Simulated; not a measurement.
Planning a run of the program on Ga2Se3 (Cc). The input:

```yaml
crystal:
  lattice:
    - [3.33, -5.825, 0.0]
    - [3.33, 5.825, 0.0]
    - [-2.0713146338, 0.0, 6.3297121331]
  atoms:
    - { symbol: Ga, position: [0.2131, 0.7267, 0.9967] }
    - { symbol: Ga, position: [0.7267, 0.2131, 0.4967] }
    - { symbol: Ga, position: [0.5798, 0.4202, 0.0] }
    - { symbol: Ga, position: [0.4202, 0.5798, 0.5] }
    - { symbol: Se, position: [0.6161, 0.1017, 0.1073] }
    - { symbol: Se, position: [0.1017, 0.6161, 0.6073] }
    - { symbol: Se, position: [0.2504, 0.414, 0.1116] }
    - { symbol: Se, position: [0.414, 0.2504, 0.6116] }
    - { symbol: Se, position: [0.9481, 0.7895, 0.1368] }
    - { symbol: Se, position: [0.7895, 0.9481, 0.6368] }
kpoints:
  mp_grid: { grid: [2, 2, 2] }
hamiltonian:
  xc: lda
  pseudopotentials: { kind: paw, paw: { folder: soft_1 }, xc_functional: pbe }
scf:
  occupations: { method: fixed }
gw:
  n_empty_bands: 557
  ecut_chi: 100
  qp_bands: [v3, c3]
  qp_kpoints: band_edges
  screening: { model: contour_deformation }
  ecutfock_ratio: 2
```

```sh
dft run input.yaml --threads 3 --pin off --max-ram 92160MiB --backend cuda --events-out ev --progress --plain --runs-dir out --devices 1 --max-vram 13GiB
```

Question: Estimate wall time and host memory on 1 × NVIDIA H100 80GB HBM3 (shared by 6 runs) with 3 threads of AMD EPYC 7R13 (Zen 3), shared host.

It took 26 s; on shared hardware allow 13 s to 51 s. Peak host memory was 1.8 GiB. The sizes that set the cost: 4803 plane waves a state, 6 irreducible k points, 631 bands summed, 577 plane waves in the screening and 10 SCF cycles.

The screening grows as filled bands × empty bands × pairs of k points, times the square of the screening basis for the matrix.

[Paths, hosts, dates, memory and timing lines, banners, echoed tables and standing remarks are left out of the program output.]

[Logs are printed without paths, hosts, clocks, repeated set-up lines and the standing remarks that a program may print on its own settings, such as how far it seeks lower states.]

[Runs of the session that timed out or met a known fault of the program may be left out.]

[Cells called generated may have been cut or substituted from an entry of the Crystallography Open Database or the Materials Project.]

[Hosts, paths, dates, database ids (printed as entryN), source tags and the programs' standing remarks are cut or masked in the printed files.]
